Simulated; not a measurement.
# BAs (F-43m): in-plane stress against strain, fitted and tested on a withheld row

System: BAs (F-43m), 1 B and 1 As in the cell. From the study “BAs (F-43m): modes against biaxial strain in the (001) plane”.

Method: DFT LDA, scalar-relativistic, plane waves, PAW; PAW set soft_1. Settings shared by all rows: cutoff 420 eV. The PAW files were made for PBE; the program adapts parts of them to the functional of the run, but their partial waves stay those of PBE, an approximation that was not tested in this session. Only the zone centre was solved, so an instability at another wavevector cannot show here.

Stress is positive in compression; energies are extrapolated to zero smearing, and E0 is that at rest; the axis is the normal of the plane; the edges not held and the atoms are relaxed in each cell.

Results; the value marked ? is withheld:

```
strain (%)  in-plane stress (GPa)
        -4                  15.17
        -3                  10.96
        -2                   7.04
        -1                   3.39
         0                      ?
         1                  -3.13
         2                  -6.04
         3                  -8.73
         4                 -11.22
```

Choose a law, fit it, and give the withheld in-plane stress (strain = 0 %).

**Law.** Hooke's law makes the stress proportional to the strain at first, and higher-order elasticity bends the line, so a cubic is fitted; stress is positive in compression. In symbols, σ = c0 + c1 x + c2 x² + c3 x³, x in %, with in-plane stress in GPa.

**Fit.** Least squares on 8 rows gives c0 = 0.0076163, c1 = -3.2596, c2 = 0.12298 and c3 = -0.0024495.

```
strain (%)  computed      fit  computed − fit
        -4     15.17   15.170           0.000
        -3     10.96   10.959           0.001
        -2      7.04    7.038           0.002
        -1      3.39    3.393          -0.003
         1     -3.13   -3.131           0.001
         2     -6.04   -6.039          -0.001
         3     -8.73   -8.731           0.001
         4    -11.22  -11.220           0.000
```

The slope at zero strain gives a biaxial modulus of −100 c1 = 326 GPa in the (001) plane.

**Prediction.** At strain = 0 % the law predicts 0.008 GPa. The computed value is 0.01 GPa, within one unit of its last digit of the prediction. The row lies between fitted rows, so this is an interpolation. The miss is of the size of the rounding of the printed values.

Wall times in the study that this comes from, which may hold more runs than are used here (LDA, BAs, 2 atoms, cutoff 420 eV), all on 4 threads of Intel Xeon at 2.50GHz (Skylake/Cascade Lake), shared host:

| run | k-mesh | runs | wall time |
| --- | --- | --- | --- |
| cell relaxation | 10×10×10 | 1 | 11 s |
| cell relaxation | 12×12×12 | 9 | 10 to 32 s each |
| DFPT phonons | 12×12×12 | 9 | 71 s to 4 min each |

[Logs are printed without paths, hosts, clocks, repeated set-up lines and the standing remarks that a program may print on its own settings, such as how far it seeks lower states.]

[Hosts, paths, dates, database ids (printed as entryN), source tags and the programs' standing remarks are cut or masked in the printed files.]
